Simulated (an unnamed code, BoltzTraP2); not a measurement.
**WN2: band edges, effective masses and transport**

How do electrons and holes move in WN2? Find the band edges, their curvature and the transport coefficients against doping.

Main program and level: unnamed code; DFT LDA, scalar-relativistic, plane waves, PAW.

This is a report of a sequence of runs, with most program output left out.

## Step 1: Starting point

It takes space group P-6m2 (No. 187, hexagonal). Conventional cell: a = 2.916 Å, b = 2.916 Å, c = 3.901 Å, α = 90.00°, β = 90.00°, γ = 120.00°. Nearest to W lie 6 N at 2.09 Å. Nearest to N lie 1 N at 1.42 Å and 3 W at 2.09 Å. Farther neighbours and most contacts between anions are not listed.

Structure file:

```cif
data_structure
_symmetry_space_group_name_H-M 'P 1'
_symmetry_Int_Tables_number 1
_cell_length_a 2.9164
_cell_length_b 2.9164
_cell_length_c 3.9011
_cell_angle_alpha 90.000
_cell_angle_beta 90.000
_cell_angle_gamma 120.000
_cell_volume 28.74
loop_
_atom_site_label
_atom_site_type_symbol
_atom_site_fract_x
_atom_site_fract_y
_atom_site_fract_z
_atom_site_occupancy
W1 W 0.66667 0.33333 0.50000 1
N2 N 0.00000 0.00000 0.81825 1
N3 N 0.00000 0.00000 0.18175 1
```

## Step 2: A first look on a coarse mesh

A coarse mesh with broad smearing shows cheaply whether there is a gap and how far the cell is from rest. The later settings follow from it.

input.yaml reads:

```yaml
crystal:
  lattice:
    - [2.916412, 0.0, 0.0]
    - [-1.458206, 2.525687, 0.0]
    - [0.0, 0.0, 3.901109]
  atoms:
    - { symbol: W, position: [0.666667, 0.333333, 0.5] }
    - { symbol: "N", position: [0.0, 0.0, 0.818249] }
    - { symbol: "N", position: [0.0, 0.0, 0.181751] }
kpoints:
  mp_grid: { grid: [9, 9, 6] }
hamiltonian:
  xc: lda
scf:
  occupations: { method: gaussian, width: 0.1 }
output:
  forces: true
  stress: true
  eigenvalues: true
```

Started as:

```sh
$ dft run input.yaml --threads 2 --pin off --max-ram 5120MiB --backend cpu --events-out ev --progress --plain --runs-dir out
```

Elapsed: 1.2 s, on 2 threads of Arm Neoverse V2, shared host; peak memory 0.28 GiB; 1.8 s of CPU time.

This step gave:

```
free energy                         : -10879.1544 eV
pressure                            : -12.87 GPa
energy per atom                     : -3626.3848 eV
volume per atom                     : 9.578 Å³
VBM k                               : 0.3333, 0.3333, -0.5
CBM k                               : 0.3333, 0.3333, 0
gap on the ground-state mesh        : 1.250 eV
direct gap on the ground-state mesh : 1.640 eV
```

Force by atom:

```tsv
atom	x (eV/Å)	y (eV/Å)	z (eV/Å)	size
W1	0.0000	0.0000	0.0000	0.0000
N2	0.0000	0.0000	0.0903	0.0903
N3	0.0000	0.0000	-0.0903	0.0903
```

The cell starts stretched (-12.9 GPa), and the mesh shows a gap of 1.25 eV.

## Step 3: Rough relaxation

The start is far from rest, so a rough relaxation on the coarse mesh comes first.

Edit input.yaml of step 2 so:

```diff
@@ -19 +19,6 @@
   eigenvalues: true
+relax:
+  adjacent_minimum: "off"
+  f_tol: 0.05
+  max_steps: 80
+  cell: { stress_tol: 0.5 }
```

Run time: 6.7 s. Hardware: 2 threads; peak memory 0.3 GiB.

Step by step:

```tsv
step	energy less that of the first step (eV)	largest force component (eV/Å)	pressure (GPa)	volume (Å³)
1	0.0000	0.0903	-12.87	28.74
2	-0.0360	0.3465	3.65	27.44
3	-0.0451	0.1793	0.00	27.77
4	-0.0456	0.1112	-0.12	27.77
5	-0.0459	0.0006	0.01	27.75
6*	-0.0412	0.0013	-0.24	27.75
```

Relaxation steps marked * repeat the geometry before them on a plane-wave basis chosen anew for their cell, so energy and pressure can jump there.

The run keeps the 12 symmetry operations that it works with, so distortions that break them were not tested.

```tsv
conventional cell, symmetrised	before	after	change
a (Å)	2.916	2.878	-1.3 %
b (Å)	2.916	2.878	-1.3 %
c (Å)	3.901	3.868	-0.8 %
volume (Å³/atom)	9.58	9.25	-3.4 %
```

Final coordinates:

```xyz
3
Lattice="2.8782 0.0000 0.0000 -1.4391 2.4926 0.0000 0.0000 0.0000 3.8684" Properties=species:S:1:pos:R:3 pbc="T T T"
W     1.4391    0.8309    1.9342
N     0.0000    0.0000    3.1702
N     0.0000    0.0000    0.6982
```

Numbers from this step:

- free energy: -10879.1956 eV
- pressure: -0.2427 GPa
- energy per atom: -3626.3985 eV
- volume per atom: 9.251 Å³
- CBM k: 0, 0, 0
- gap on the ground-state mesh: 1.260 eV
- direct gap on the ground-state mesh: 1.760 eV

The relaxation ends with a largest force component of 0.0013 eV/Å and a pressure of -0.24 GPa.

## Step 4: Relaxing the structure

Gaps and masses hang on the geometry, which is therefore relaxed at this level first.

input.yaml reads:

```yaml
crystal:
  lattice:
    - [2.8782029749, 0.0, 0.0]
    - [-1.4391014875, 2.4925968936, 0.0]
    - [0.0, 0.0, 3.8684188981]
  atoms:
    - { symbol: W, position: [0.6666666667, 0.3333333333, 0.5] }
    - { symbol: "N", position: [0.0, 0.0, 0.8195152204] }
    - { symbol: "N", position: [0.0, 0.0, 0.1804847796] }
kpoints:
  mp_grid: { grid: [12, 12, 8] }
hamiltonian:
  xc: lda
scf:
  occupations: { method: gaussian, width: 0.02 }
output:
  forces: true
  stress: true
  eigenvalues: true
  write_density: true
  write_potential: true
  elf: true
  volumetric_format: npy
relax:
  adjacent_minimum: "off"
  f_tol: 0.005
  max_steps: 80
  cell: { stress_tol: 0.05 }
```

Run time: 9.3 s. Hardware: 2 threads; peak memory 0.34 GiB; 18 s of CPU time.

Little changed from the start: no atom moved by 0.005 Å and no cell edge by 0.1 %.

Numbers from this step:

```yaml
free_energy: -10879.1957 eV
pressure: -0.002772 GPa
energy_per_atom: -3626.3986 eV
volume_per_atom: 9.246 Å³
cbm_k: 0.25, 0.25, -0.5
gap_on_the_ground_state_mesh: 1.259 eV
direct_gap_on_the_ground_state_mesh: 1.750 eV
```

Electrostatic potential energy in the ac plane at fractional y = 0.000, with atoms of N within 0.2 Å of it. With pseudopotentials it is smooth inside the atoms' cores, unlike the true potential.

Ten even steps from '0' (-54 eV) to '9' (20 eV):
```
446899999999864
014799999999741
002689999998620
002689999998620
013699999999631
346898888889864
778888877888887
999887766778899
999887655678899
999887655678899
999887655678899
999887766778899
778888877888887
346898888889864
013699999999631
002689999998620
002689999998620
014799999999741
446899999999864
568999999999986
```
Columns run along a (2.9 Å; values clipped at the 3rd and 97th percentile), rows up along c (3.9 Å). Atoms in or near the plane, at fractional coordinates: N at (0.00, 0.82), N at (0.00, 0.18).

Valence density in the ac plane at fractional y = 0.000, with atoms of N within 0.2 Å of it. It is the smooth field of the valence electrons, not physical close to the nuclei.

Ten even steps from '_' (0.1 e/Å³) to '@' (3.8 e/Å³):
```
**++--::________________::--++
####++::..____________..::++##
%%@@##==..____________..==##@@
@@@@%%==::..________..::==%%@@
%%%%**==::..________..::==**%%
**++==::....________....::==++
--::::....................::::
..............::::............
________....::----::....______
________....--------....______
________....::----::....______
..............::::............
--::::....................::::
**++==::....________....::==++
%%%%**==::..________..::==**%%
@@@@%%==::..________..::==%%@@
%%@@##==..____________..==##@@
####++::..____________..::++##
**++--::________________::--++
++==--..________________..--==
```
Columns run along a (2.9 Å), rows up along c (3.9 Å). Atoms in or near the plane, at fractional coordinates: N at (0.00, 0.82), N at (0.00, 0.18).

ELF in the ac plane at fractional y = 0.000, with atoms of N within 0.2 Å of it. It is the smooth field of the valence electrons, not physical close to the nuclei.

Values, 18 rows by 15 columns, each cell a mean:
```
0.72 0.72 0.68 0.58 0.41 0.23 0.10 0.04 0.04 0.10 0.23 0.41 0.58 0.68 0.72
0.26 0.39 0.63 0.71 0.64 0.44 0.20 0.09 0.09 0.20 0.44 0.64 0.71 0.63 0.39
0.03 0.21 0.62 0.80 0.78 0.60 0.29 0.13 0.13 0.29 0.60 0.78 0.80 0.62 0.21
0.13 0.33 0.71 0.85 0.81 0.59 0.28 0.13 0.13 0.28 0.59 0.81 0.85 0.71 0.33
0.45 0.59 0.78 0.83 0.71 0.43 0.19 0.11 0.11 0.19 0.43 0.72 0.83 0.78 0.59
0.63 0.68 0.73 0.67 0.47 0.25 0.15 0.13 0.13 0.15 0.25 0.47 0.67 0.73 0.68
0.51 0.51 0.49 0.39 0.25 0.19 0.21 0.25 0.25 0.21 0.19 0.25 0.39 0.49 0.51
0.24 0.25 0.23 0.20 0.18 0.25 0.36 0.43 0.43 0.36 0.25 0.18 0.20 0.23 0.25
0.13 0.13 0.14 0.15 0.18 0.30 0.44 0.53 0.53 0.45 0.30 0.18 0.15 0.14 0.13
0.22 0.22 0.21 0.18 0.18 0.25 0.37 0.45 0.45 0.37 0.25 0.18 0.19 0.21 0.22
0.49 0.49 0.46 0.36 0.24 0.19 0.22 0.26 0.26 0.22 0.19 0.24 0.36 0.46 0.49
0.63 0.68 0.72 0.65 0.44 0.24 0.15 0.13 0.13 0.15 0.24 0.44 0.65 0.71 0.68
0.48 0.61 0.78 0.82 0.70 0.41 0.19 0.11 0.11 0.19 0.41 0.70 0.82 0.78 0.61
0.16 0.36 0.72 0.85 0.81 0.58 0.27 0.13 0.13 0.27 0.58 0.81 0.85 0.72 0.36
0.03 0.21 0.63 0.81 0.79 0.60 0.29 0.13 0.13 0.29 0.60 0.79 0.81 0.63 0.21
0.23 0.37 0.62 0.72 0.66 0.46 0.21 0.09 0.09 0.21 0.46 0.66 0.72 0.62 0.37
0.68 0.69 0.68 0.59 0.43 0.25 0.11 0.05 0.05 0.11 0.25 0.43 0.59 0.68 0.69
0.85 0.82 0.69 0.49 0.30 0.15 0.06 0.03 0.03 0.06 0.15 0.30 0.49 0.69 0.82
```
Columns run along a (2.9 Å), rows up along c (3.9 Å). Atoms in or near the plane, at fractional coordinates: N at (0.00, 0.82), N at (0.00, 0.18).

## Step 5: Tighter thresholds

The runs that follow take small differences, which need a base closer to rest than an ordinary relaxation gives.

input.yaml reads:

```yaml
crystal:
  lattice:
    - [2.8778185699, 0.0, 0.0]
    - [-1.438909285, 2.492263989, 0.0]
    - [0.0, 0.0, 3.8672993846]
  atoms:
    - { symbol: W, position: [0.6666666667, 0.3333333333, 0.5] }
    - { symbol: "N", position: [0.0, 0.0, 0.8195014439] }
    - { symbol: "N", position: [0.0, 0.0, 0.1804985561] }
kpoints:
  mp_grid: { grid: [12, 12, 8] }
hamiltonian:
  xc: lda
scf:
  occupations: { method: fixed }
output:
  forces: true
  stress: true
  eigenvalues: true
relax:
  adjacent_minimum: "off"
  f_tol: 0.001
  max_steps: 60
  cell: { stress_tol: 0.01 }
```

The job ended after 16 s (2 threads; peak memory 0.34 GiB).

Little changed from the start: no atom moved by 0.005 Å and no cell edge by 0.1 %.

Numbers from this step:

- pressure: 6.42e-4 GPa

## Step 6: Band mesh and path

A mesh of 24×24×14 points at fixed density shows where the extrema lie and feeds the interpolation.

input.yaml reads:

```yaml
crystal:
  lattice:
    - [2.8778287656, 0.0, 0.0]
    - [-1.4389143828, 2.4922728187, 0.0]
    - [0.0, 0.0, 3.8672404181]
  atoms:
    - { symbol: W, position: [0.6666666667, 0.3333333333, 0.5] }
    - { symbol: "N", position: [0.0, 0.0, 0.8195116469] }
    - { symbol: "N", position: [0.0, 0.0, 0.1804883531] }
kpoints:
  mp_grid: { grid: [12, 12, 8] }
  band_path:
    path:
      - [[0.0, 0.0, 0.0], [0.5, 0.0, 0.0], [0.33333333, 0.33333333, 0.0], [0.0, 0.0, 0.0], [0.0, 0.0, 0.5], [0.5, 0.0, 0.5], [0.33333333, 0.33333333, 0.5], [0.0, 0.0, 0.5]]
      - [[0.5, 0.0, 0.5], [0.5, 0.0, 0.0]]
      - [[0.33333333, 0.33333333, 0.5], [0.33333333, 0.33333333, 0.0]]
    npoints: 8
hamiltonian:
  xc: lda
scf:
  occupations: { method: gaussian, width: 0.01 }
  n_extra_bands: 9
output:
  eigenvalues: true
  boltztrap: { nscf_kmesh: [24, 24, 14] }
checkpoint:
  read: start.run
  write: ck
  compress: false
  write_wavefunctions: false
  write_every: 100000
```

It took 11 s on 2 threads; peak memory 0.36 GiB.

The electronic bands at the labelled points (eV, zero at the Fermi level of the run; v1 is the highest filled band, c1 the lowest empty one):

```tsv
point	v3	v2	v1	c1	c2	c3	c4
Γ	-2.80	-2.80	-1.98	0.63	0.63	3.00	3.74
halfway	-3.90	-3.23	-3.15	1.25	1.51	3.99	5.48
M	-4.70	-3.85	-3.04	2.67	2.91	5.02	6.93
halfway	-6.18	-2.69	-2.21	1.61	3.81	4.61	7.27
K	-6.88	-2.14	-1.41	0.69	4.32	4.36	7.56
halfway	-4.80	-3.27	-2.56	1.32	2.00	3.94	5.96
Γ	-2.80	-2.80	-1.98	0.63	0.63	3.00	3.74
halfway	-3.92	-3.92	-2.55	1.54	1.54	3.33	3.70
A	-5.16	-5.16	-4.03	1.87	1.87	4.07	4.07
halfway	-6.41	-3.61	-2.75	2.04	2.72	3.15	3.68
L	-6.28	-2.73	-1.68	3.38	3.40	3.61	4.12
halfway	-5.82	-3.10	-1.32	1.53	2.79	3.85	4.46
H	-4.52	-4.39	-0.63	1.14	1.28	3.73	5.25
halfway	-6.30	-3.37	-2.40	1.51	2.94	3.52	3.76
A	-5.16	-5.16	-4.03	1.87	1.87	4.07	4.07
jump to L	-6.28	-2.73	-1.68	3.38	3.40	3.61	4.12
halfway	-4.59	-2.98	-2.96	3.01	3.02	4.43	5.69
M	-4.70	-3.85	-3.04	2.67	2.91	5.02	6.93
jump to H	-4.52	-4.39	-0.63	1.14	1.28	3.73	5.25
halfway	-5.26	-2.76	-1.65	0.96	2.43	5.17	5.68
K	-6.88	-2.14	-1.41	0.69	4.32	4.36	7.56
```

On this path the gap is indirect, 1.26 eV, with the valence top at H and the conduction bottom between H and A. The least direct gap is 1.55 eV.

## Step 7: Locating the extrema

An extremum need not lie on a mesh point. Small steps around each candidate give slope and curvature, and a Newton step moves towards the true extremum.

input.yaml, the sections that differ from step 6:

```yaml
kpoints:
  mp_grid: { grid: [12, 12, 8] }
output:
  eigenvalues: true
  eigenstates:
    kpoints:
      - [0.25, 0.25, -0.5]
      - [0.274056261, 0.237971869, -0.5]
      - [0.25, 0.270833333, -0.5]
      - [0.25, 0.25, -0.467673078]
      - [0.267010345, 0.256226219, -0.5]
      - [0.267010345, 0.226763436, -0.5]
      - [0.267010345, 0.241494827, -0.477141414]
      - [0.267010345, 0.241494827, -0.522858586]
      - [0.25, 0.264731391, -0.477141414]
      - [0.25, 0.264731391, -0.522858586]
      - [0.225943739, 0.262028131, -0.5]
      - [0.25, 0.229166667, -0.5]
      - [0.25, 0.25, -0.532326922]
      - [0.232989655, 0.243773781, -0.5]
      - [0.232989655, 0.273236564, -0.5]
      - [0.232989655, 0.258505173, -0.522858586]
      - [0.232989655, 0.258505173, -0.477141414]
      - [0.25, 0.235268609, -0.522858586]
      - [0.25, 0.235268609, -0.477141414]
# crystal, hamiltonian, scf, checkpoint: as in step 6
```

Elapsed: 2.9 s, on 2 threads; peak memory 0.33 GiB.

## Step 8: Locating the extrema

input.yaml, the sections that differ from step 7:

```yaml
output:
  eigenvalues: true
  eigenstates:
    kpoints:
      - [0.268042196, 0.268042196, -0.5]
      - [0.27606095, 0.264032819, -0.5]
      - [0.268042196, 0.27498664, -0.5]
      - [0.268042196, 0.268042196, -0.489224359]
      - [0.273712311, 0.270117602, -0.5]
      - [0.273712311, 0.260296675, -0.5]
      - [0.273712311, 0.265207138, -0.492380471]
      - [0.273712311, 0.265207138, -0.507619529]
      - [0.268042196, 0.27295266, -0.492380471]
      - [0.268042196, 0.27295266, -0.507619529]
      - [0.260023442, 0.272051573, -0.5]
      - [0.268042196, 0.261097751, -0.5]
      - [0.268042196, 0.268042196, -0.510775641]
      - [0.262372081, 0.26596679, -0.5]
      - [0.262372081, 0.275787717, -0.5]
      - [0.262372081, 0.270877253, -0.507619529]
      - [0.262372081, 0.270877253, -0.492380471]
      - [0.268042196, 0.263131732, -0.507619529]
      - [0.268042196, 0.263131732, -0.492380471]
# crystal, kpoints, hamiltonian, scf, checkpoint: as in step 7
```

Run time: 2.8 s. Hardware: 2 threads; peak memory 0.33 GiB.

## Step 9: Curvature at the band edges

Central differences along 13 directions give the curvature at each extremum. Two step lengths are used, which the caption names.

input.yaml, the sections that differ from step 8:

```yaml
output:
  eigenvalues: true
  eigenstates:
    kpoints:
      - [0.267878303, 0.267878303, -0.5]
      - [0.271542468, 0.26604622, -0.5]
      - [0.267878303, 0.271051563, -0.5]
      - [0.267878303, 0.267878303, -0.495076077]
      - [0.270469259, 0.268826659, -0.5]
      - [0.270469259, 0.264338991, -0.5]
      - [0.270469259, 0.266582825, -0.49651826]
      - [0.270469259, 0.266582825, -0.50348174]
      [... 204 more points cut here ...]
# crystal, kpoints, hamiltonian, scf, checkpoint: as in step 8
```

The job ended after 6.3 s (2 threads; peak memory 0.33 GiB; 12 s of CPU time).

Numbers from this step:

```yaml
gap: 1.225 eV
least_direct_gap_at_the_extrema: 1.765 eV
```

Principal masses from central differences at 0.008 and 0.03 1/Å; none where several bands meet, where no mass tensor could be fitted or where the gap at the point is too small for a parabola. Band extrema:

```tsv
band	point	k1	k2	k3	valleys in the zone	degeneracy	E - E_VBM (eV)	direct gap there (eV)	m1 (m_e)	m2 (m_e)	m3 (m_e)	DOS mass of one valley (m_e)	conductivity mass (m_e)	non-parabolicity (1/eV)
conduction	(0.27,0.27,-0.5)	0.2679	0.2679	-0.5	6	1	1.225	1.813	0.285	0.677	2	0.728	0.547	-
conduction	Γ	0	0	0	1	2	1.261	2.613	-	-	-	-	-	-
conduction	K	0.3333	0.3333	0	2	1	1.315	2.093	0.323	0.323	1.6	0.551	0.44	-
valence	H	0.3333	0.3333	-0.5	2	1	0	1.765	0.321	0.489	0.489	0.425	0.416	-
```

Cartesian directions of the cell. Directional masses, by row:

```tsv
band	point	branch from the edge	offset from the edge (eV)	m along 100 (m_e)	m along 010 (m_e)	m along 001 (m_e)	m along 110 (m_e)	m along 101 (m_e)	m along 011 (m_e)	m along 111 (m_e)
conduction	(0.27,0.27,-0.5)	1	0	0.332	0.537	2.16	0.602	0.568	0.803	0.782
conduction	Γ	1	0	4.41	4.35	0.393	4.29	0.732	0.732	1.01
conduction	Γ	2	0	2.1	2.12	0.393	2.1	0.666	0.665	0.859
conduction	K	1	0	0.33	0.33	1.94	0.323	0.524	0.524	0.438
valence	H	1	0	0.489	0.489	0.321	0.489	0.388	0.388	0.416
```

The refined gap is 1.225 eV, 34 meV under the value on the ground-state mesh, which misses an extremum. Spin–orbit coupling is left out, and with these heavy atoms it can move the edges and change the masses.

(Part 1 of 2 ends here.)

[Launcher and loader lines and one remark on files are left out of these logs.]

[Logs are printed without paths, hosts, clocks, repeated set-up lines and the standing remarks that a program may print on its own settings, such as how far it seeks lower states.]

[Hosts, paths, dates, database ids (printed as entryN), source tags and the programs' standing remarks are cut or masked in the printed files.]
